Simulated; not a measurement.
# The substitutional impurity P_Ga in GaN (F-43m) at charge 0, part 2 of 2

Aim: the structure, spin and electronic states of P_Ga in GaN (F-43m) with charge 0. The model is a cell of 54 host atoms with 1 Ga taken out and 1 P put in.

Plane-wave PAW DFT, r2SCAN; relaxation and single points of a defect supercell.

So far: The structure; Relaxing the atoms, r2SCAN.

### Step 3. Levels and charges at this geometry

Level of this step: plane-wave PAW DFT, r2SCAN; single point of a neutral defect supercell on the structure relaxed with r2SCAN; PAW set soft_1.

This run also reports how far each state near the gap is spread.

The input, q0.point/input.yaml:

```yaml
crystal:
  checkpoint: "../q0.relax.run"
  host: checkpoint
basis:
  ecutwfc: 500
  xc_grid: 2
hamiltonian:
  xc: r2scan
  pseudopotentials: { kind: paw, paw: { folder: soft_1 } }
kpoints:
  mp_grid: { grid: [2, 2, 2], shift: [0.5, 0.5, 0.5] }
scf:
  occupations: { method: fixed }
  max_iter: 100
output:
  forces: true
  eigenvalues: true
  charged_corrections:
    epsilon: 6.0
    static_epsilon: 10.56
    defect_position: [0.333333, 0.666667, 0.666667]
  eigenstates: { localisation: true }
  populations: true
  band_densities: [{ bands: [v1, v1] }, { bands: [c1, c1] }]
  write_density: true
  write_potential: true
  volumetric_format: npy
  elf: true
checkpoint:
  read: "../q0.relax.run"
  write: "../q0.point.run"
  compress: false
  write_wavefunctions: false
  write_every: 100000
```

Launch:

```
$ dft run input.yaml --threads 4 --pin off --max-ram 15073MiB --backend cpu --events-out ev --progress --plain --runs-dir out
```

Numbers of over 12 decimals in the logs are rounded to 6 here.

The program printed:

```text
[...]
Warning: at least one further symmetry operation maps every atom of the structure, as the run holds it, onto an atom to within 2.53e-5 (fractional), and is not used: no operation is sought that the atoms, as the run holds them, miss by more than 2.00e-5, [...]
crystal.checkpoint: the structure is that of <dir>, a `relax` run, at its step 10: its result, under r2scan at a charge of 0 e; 54 atoms read, 0 with a starting moment; crystal.structure_sha256 for this input is
[...]
Crystal: 54 atoms, lattice volume = 614.353 Å³
Basis set: ecut = 500 eV, 15593 PW (Γ), exchange–correlation on 144×144×144 points (8 copies of the dense FFT grid, shifted against one another)
Bands: 293, of which v1, the nominal top of the filled ones, is band 239 counted from 1 (238 counted from 0)
Symmetry: 1 space group operations
[...]
k-points: 4 of 8 (time reversal used)
[...]
SCF iter   1: F=—  HF=-109726.808984 eV  |F-HF|=—  |Δ(HF+E_count)|=         —  Δρ=2.06e-6  dr2=2.66e-8  dr2_τ=1.34e-9  ethr=1.76e-11  ⟨swp⟩=3.0  Hψ=2876  notcnv=0
[...]
SCF iter   2: F=-109726.808984 eV  HF=-109726.808984 eV  |F-HF|=4.47e-9  |Δ(HF+E_count)|=   6.55e-9  Δρ=1.36e-6  dr2=1.19e-8  dr2_τ=2.45e-10  ethr=5.57e-12  ⟨swp⟩=7.0  Hψ=6214  notcnv=0
SCF 1 converged in 2 iterations: F = -109726.808984 eV  dr2 = 1.19e-8
[...]
SCF converged after 2 iterations
Free energy (F): -109726.808984 eV
[...]
Internal energy: -109726.808984 eV  (E = F + TS)
E sigma→0 (E₀):  -109726.808984 eV
Fermi energy:    12.969139 eV
[...]
--- Forces (eV/Å), atoms counted from 1 ---
  atom   1  Ga     0.00054591     0.00045314     0.00082081
  atom   2  N      0.00029505    -0.00007268    -0.00036996
  [... 10 atoms left out ...]
  atom  13  Ga    -0.00289329    -0.00077990     0.00048985
  [... 4 atoms left out ...]
  atom  18  N     -0.00595459    -0.00041305     0.00129308
  [... 4 atoms left out ...]
  atom  23  Ga     0.00332110    -0.00265858     0.00408692
  [... 1 atom left out ...]
  atom  25  Ga    -0.00090939    -0.00132719    -0.00000105
  [... 4 atoms left out ...]
  atom  30  N     -0.00301178    -0.00470971    -0.00069304
  atom  31  Ga     0.00437726     0.00447583    -0.00238780
  [... 2 atoms left out ...]
  atom  34  N      0.00326557     0.00149289    -0.00521733
  atom  35  P     -0.00880085    -0.01189036    -0.00220992
  atom  36  N      0.00255715     0.00141610     0.00451516
  [... 16 atoms left out ...]
  atom  53  Ga    -0.00280962     0.00347533     0.00429019
  [... 1 atom left out ...]
  max |Σ_I F_I| component: 4.47e-3 eV/Å
--- Band table (eV) ---
[...]
[... further k-points left out ...]
--- Löwdin populations: 54 sites ---
  site symbol       q [e]
     0     Ga     12.1759
     1      N      5.8114
  [... 10 atoms left out ...]
    12     Ga     12.1998
  [... 4 atoms left out ...]
    17      N      5.8106
  [... 4 atoms left out ...]
    22     Ga     12.1975
  [... 1 atom left out ...]
    24     Ga     12.1998
  [... 4 atoms left out ...]
    29      N      5.8106
    30     Ga     12.1975
  [... 2 atoms left out ...]
    33      N      5.8105
    34      P      3.3177
    35      N      5.8085
  [... 16 atoms left out ...]
    52     Ga     12.1975
  [... 1 atom left out ...]
  spilling = 0.002097 (of n_electrons = 478.000000)
--- Band densities, each state counted as filled ---
  window                                       electrons  max residual (eV)  cut levels
  bands: [v1, v1]                               2.000000             1.9e-9           0
  bands: [c1, c1]                               2.000000             2.8e-5           0
```

Run time: 57 s. Hardware: 4 threads of Arm Neoverse V1, shared host; peak memory 4.2 GiB.

From eigenstates.tsv, first k-point; energies on the run's zero. The participation number counts the atoms that a state is spread over, of 54; bands count from 0.

```
spin  band  energy (eV)  occupation  participation  largest share on  share
both   233        8.647        2.00           30.2                N2   0.05
both   234        8.817        2.00           31.9               N38   0.06
both   235        8.817        2.00           31.9               N38   0.06
both   236        9.281        2.00           28.5               N40   0.07
both   237        9.281        2.00           28.5               N44   0.07
both   238       12.011        2.00           50.4               N18   0.03
both   239       13.388        0.00           36.6               P35   0.07
both   240       13.567        0.00           32.2               P35   0.08
both   241       13.568        0.00           32.2               P35   0.08
both   242       13.947        0.00           48.6               P35   0.04
both   243       14.177        0.00           41.8               N36   0.05
```

Under r2SCAN at the first k-point of a 2×2×2 shifted mesh, the highest filled state is spread over 50 of 54 atoms, and the lowest empty one, 1.38 eV above it, is spread over 37 of 54 atoms.

Valence electrons by atom (Löwdin), nearest atoms first, with the excess over far atoms of the same element, which can also hold differences between inequivalent host sites (the log counts sites from 0):

```
atom  distance from the centre (Å)  electrons  excess
 P35                          0.00      3.318       -
 N30                          1.69      5.811   0.004
 N18                          1.70      5.811   0.004
 N36                          1.70      5.808   0.002
 N34                          1.70      5.811   0.004
Ga31                          3.18     12.197   0.020
Ga25                          3.18     12.200   0.023
Ga53                          3.18     12.197   0.020
```

Smooth density of the highest filled band in the ac plane at fractional y = 0.667, through the centre, with atoms of Ga and P within 0.45 Å of it.

Ten even steps from '_' (-1.62 × 1e-2 Å⁻³) to '@' (1.60 × 1e-2 Å⁻³), each cell a mean:
```
::++**++++++++**++::++%%%%********++--==********##%%**
##****++++++++++******%%%%%%##******++++++****##%%%%%%
**++++++++++++++++++++**####%%##****++++++++**##%%%%##
**++++++++++++++++++++++++**##%%##**++++++++++**##%%##
**++##%%##++**##**++**%%##++**%%%%##++++####++++##%%%%
##++**@@@@**##@@@@****%%@@**++##%%%%**++**%%**++**%%%%
****++**##**##@@@@%%##**##**++**********++****++++****
__++**++++++**%%****%%##++++++++**::__++++++++++++**::
::++**++++++**##%%**%%@@##++++++**++::==**++++++++**++
++++****++++++**##%%%%@@%%**++++++++++++****++++++++++
++++++++++++++++++++******++++++++++++++++++++++++++++
++++++++++++++++++++**##**++++++++++++++++++++++++++++
++++****++++++++++++**@@@@**++++++++++++****++++++++++
++++++****++++****++++**%%##++++****++++++**++++++++**
++++++++++++++++++****++++++++****++++++++++++++++++++
::++++++++++++++::__++##**++**##**::__++++++++++++++--
--==**++++++++**++::++%%%%####%%%%**::++**++++++++++++
++++++++++++++++******##%%%%%%%%%%%%##****++++++++++++
++++++++++++++++++++++++**##########**++++++++++++++++
++++++++++++++++++++++++++++**##****++++++++++++++++++
++++****++++++++++++**####++++******++++####**++++++++
++++++****++++****++++**%%**++++****++++**%%##++++****
++++++++++++++++++****++++**++++++++++++++++++++++**++
__++++++++++++++::__++**++++++++++--::++++++++++****::
```
Columns run along a (9.5 Å), rows up along c (9.5 Å). Atoms in or near the plane, at fractional coordinates: Ga at (0.00, 0.00), Ga at (0.00, 0.33), Ga at (0.00, 0.66), Ga at (0.33, 0.00), Ga at (0.33, 0.33), P at (0.33, 0.67), Ga at (0.67, 0.00), Ga at (0.67, 0.33), Ga at (0.67, 0.66).

Smooth density of the lowest empty band in the ac plane at fractional y = 0.667, through the centre, with atoms of Ga and P within 0.45 Å of it.

Values in units of 1e-2 Å⁻³, 13 rows by 16 columns, each cell a mean:
```
0.5 0.3 0.1 0.2 0.2 0.3 0.7 1.0 0.7 0.6 0.3 0.2 0.3 0.5 1.0 1.1
0.7 0.2 0.1 0.4 0.4 0.2 0.3 0.7 1.1 1.0 0.4 0.1 0.2 0.5 0.9 1.0
0.5 0.5 0.5 0.8 1.4 0.8 0.6 0.6 0.5 1.2 0.7 0.2 0.5 0.3 0.7 1.0
0.5 0.3 0.5 0.8 1.6 1.2 0.6 0.7 0.2 0.6 0.4 0.2 0.3 0.3 0.3 0.5
0.2 0.2 0.1 1.3 4.2 1.9 1.6 1.2 0.3 0.3 0.3 0.5 0.2 0.3 0.3 0.3
0.2 0.1 0.1 0.5 1.9 2.5 1.0 1.2 0.6 0.2 0.1 0.1 0.2 0.4 0.4 0.4
0.2 0.2 0.2 0.1 0.2 0.3 0.5 0.6 0.2 0.1 0.1 0.1 0.2 0.3 0.5 0.4
0.2 0.2 0.3 0.1 0.2 0.3 0.4 0.5 0.2 0.4 0.2 0.1 0.2 0.1 0.2 0.3
0.3 0.2 0.3 0.2 0.3 0.0 0.6 0.6 0.6 1.1 0.2 0.4 0.3 0.3 0.3 0.3
0.3 0.3 0.5 0.5 0.4 0.3 0.5 0.9 0.9 1.2 1.0 0.4 0.3 0.5 0.6 0.5
0.2 0.1 0.3 0.4 0.4 0.2 0.3 0.3 0.5 0.7 0.5 0.2 0.3 0.4 0.5 0.5
0.2 0.2 0.3 0.2 0.2 0.1 0.4 0.5 0.2 0.3 0.2 0.1 0.4 0.3 0.2 0.3
0.3 0.1 0.1 0.1 0.3 0.4 0.2 0.2 0.1 0.2 0.4 0.2 0.1 0.2 0.4 0.4
```
Columns run along a (9.5 Å), rows up along c (9.5 Å). Atoms in or near the plane, at fractional coordinates: Ga at (0.00, 0.00), Ga at (0.00, 0.33), Ga at (0.00, 0.66), Ga at (0.33, 0.00), Ga at (0.33, 0.33), P at (0.33, 0.67), Ga at (0.67, 0.00), Ga at (0.67, 0.33), Ga at (0.67, 0.66).

ELF in the ac plane at fractional y = 0.667, through the centre, with atoms of Ga and P within 0.45 Å of it. It is the smooth field of the valence electrons, not physical close to the nuclei.

Values, 13 rows by 16 columns, each cell a mean:
```
0.07 0.16 0.19 0.17 0.16 0.08 0.12 0.22 0.20 0.17 0.11 0.07 0.19 0.20 0.19 0.16
0.29 0.44 0.37 0.11 0.14 0.39 0.42 0.29 0.11 0.10 0.28 0.44 0.44 0.24 0.09 0.13
0.40 0.80 0.76 0.56 0.33 0.62 0.79 0.75 0.37 0.17 0.29 0.68 0.78 0.65 0.25 0.17
0.14 0.53 0.76 0.80 0.49 0.36 0.78 0.77 0.61 0.17 0.09 0.27 0.65 0.72 0.29 0.09
0.05 0.17 0.36 0.45 0.39 0.09 0.34 0.50 0.38 0.18 0.08 0.05 0.23 0.33 0.22 0.10
0.25 0.28 0.20 0.07 0.21 0.63 0.76 0.48 0.12 0.09 0.22 0.26 0.27 0.15 0.07 0.18
0.60 0.75 0.64 0.26 0.16 0.55 0.78 0.76 0.47 0.14 0.32 0.70 0.74 0.54 0.17 0.21
0.29 0.69 0.77 0.44 0.16 0.19 0.56 0.77 0.59 0.18 0.15 0.42 0.75 0.74 0.29 0.14
0.06 0.24 0.48 0.35 0.12 0.04 0.13 0.30 0.28 0.16 0.05 0.07 0.33 0.50 0.26 0.06
0.14 0.19 0.16 0.10 0.16 0.15 0.17 0.20 0.10 0.14 0.18 0.15 0.20 0.13 0.11 0.17
0.54 0.64 0.50 0.16 0.13 0.44 0.64 0.58 0.27 0.12 0.33 0.61 0.62 0.38 0.11 0.21
0.43 0.76 0.77 0.41 0.18 0.30 0.70 0.78 0.59 0.20 0.22 0.58 0.78 0.72 0.27 0.19
0.10 0.37 0.64 0.42 0.10 0.07 0.25 0.59 0.55 0.17 0.06 0.14 0.49 0.63 0.29 0.05
```
Columns run along a (9.5 Å), rows up along c (9.5 Å). Atoms in or near the plane, at fractional coordinates: Ga at (0.00, 0.00), Ga at (0.00, 0.33), Ga at (0.00, 0.66), Ga at (0.33, 0.00), Ga at (0.33, 0.33), P at (0.33, 0.67), Ga at (0.67, 0.00), Ga at (0.67, 0.33), Ga at (0.67, 0.66).

From the caveats of place-levels on the r2SCAN run of this state at a 2×2×2 shifted mesh, each cut to its opening words:

- charge 0: a band-filling correction moves a carrier to the host's band edge, which changes its energy by -1.511 eV
- charge 0: its alignment with the host at atomic sites is doubtful: the mean over the far sites moves by -0.1694 eV from their farther parts to their nearer, more than [...]

### Step 4. What came out

- charge: 0
- total moment: none, the run has no spin polarisation
- energy gained in the first finished relaxation of this state as set up: 1.96 eV, from the randomly displaced start
- largest displacement from the ideal sites: 0.25 Å
- neighbours of P35: N 1.70, N 1.70, N 1.70, N 1.70, Ga 3.18, Ga 3.18, Ga 3.18, Ga 3.18, Ga 3.18, Ga 3.18, Ga 3.18, Ga 3.18, Ga 3.18, Ga 3.19 Å
- move of P35 off its site: 0.00 Å
- highest filled state at the first k-point: spread over 50 of 54 atoms
- lowest empty state at the first k-point: 1.38 eV above it, spread over 37 of 54 atoms

In words: At charge 0 the cell relaxes by 1.96 eV from its start (a figure that depends in part on that start) in its first finished relaxation; after the last one (r2SCAN) atoms stand up to 0.25 Å from the ideal sites; at the first k-point the highest filled state is spread over 50 of 54 atoms and the lowest empty one lies 1.38 eV above it. place-levels (r2SCAN) holds charge 0 at 0 μB (lowest) and 2 μB (0.59 eV over the lowest), and puts (+1/0) at 2.17 eV (with band filling) (no change of the lowest state) and (0/−1) at 4.23 eV (with band filling) above the valence top, with a gap of 2.17 eV. The energy fell by 1.960 eV from the randomly displaced start; against the sites as typed, N30 ends farthest off, by 0.25 Å, once the mean shift is taken out. Under r2SCAN at a 2×2×2 shifted mesh, the place-levels run that reads this state adds a band-filling term of -1.51 eV, which it does where it finds carriers beyond a band edge of the host. What this leaves open: r2SCAN makes the gap too small and tends to spread out bound carriers.

[Logs are printed without paths, hosts, clocks, repeated set-up lines and the standing remarks that a program may print on its own settings, such as how far it seeks lower states.]

[Hosts, paths, dates, database ids (printed as entryN), source tags and the programs' standing remarks are cut or masked in the printed files.]

[A defect's name tells the site on which it was built; relaxed atoms can leave that site.]

[For some hosts the program warned that the k-mesh of the response run may be too coarse for force constants and the static dielectric constant; such warnings are not shown here.]
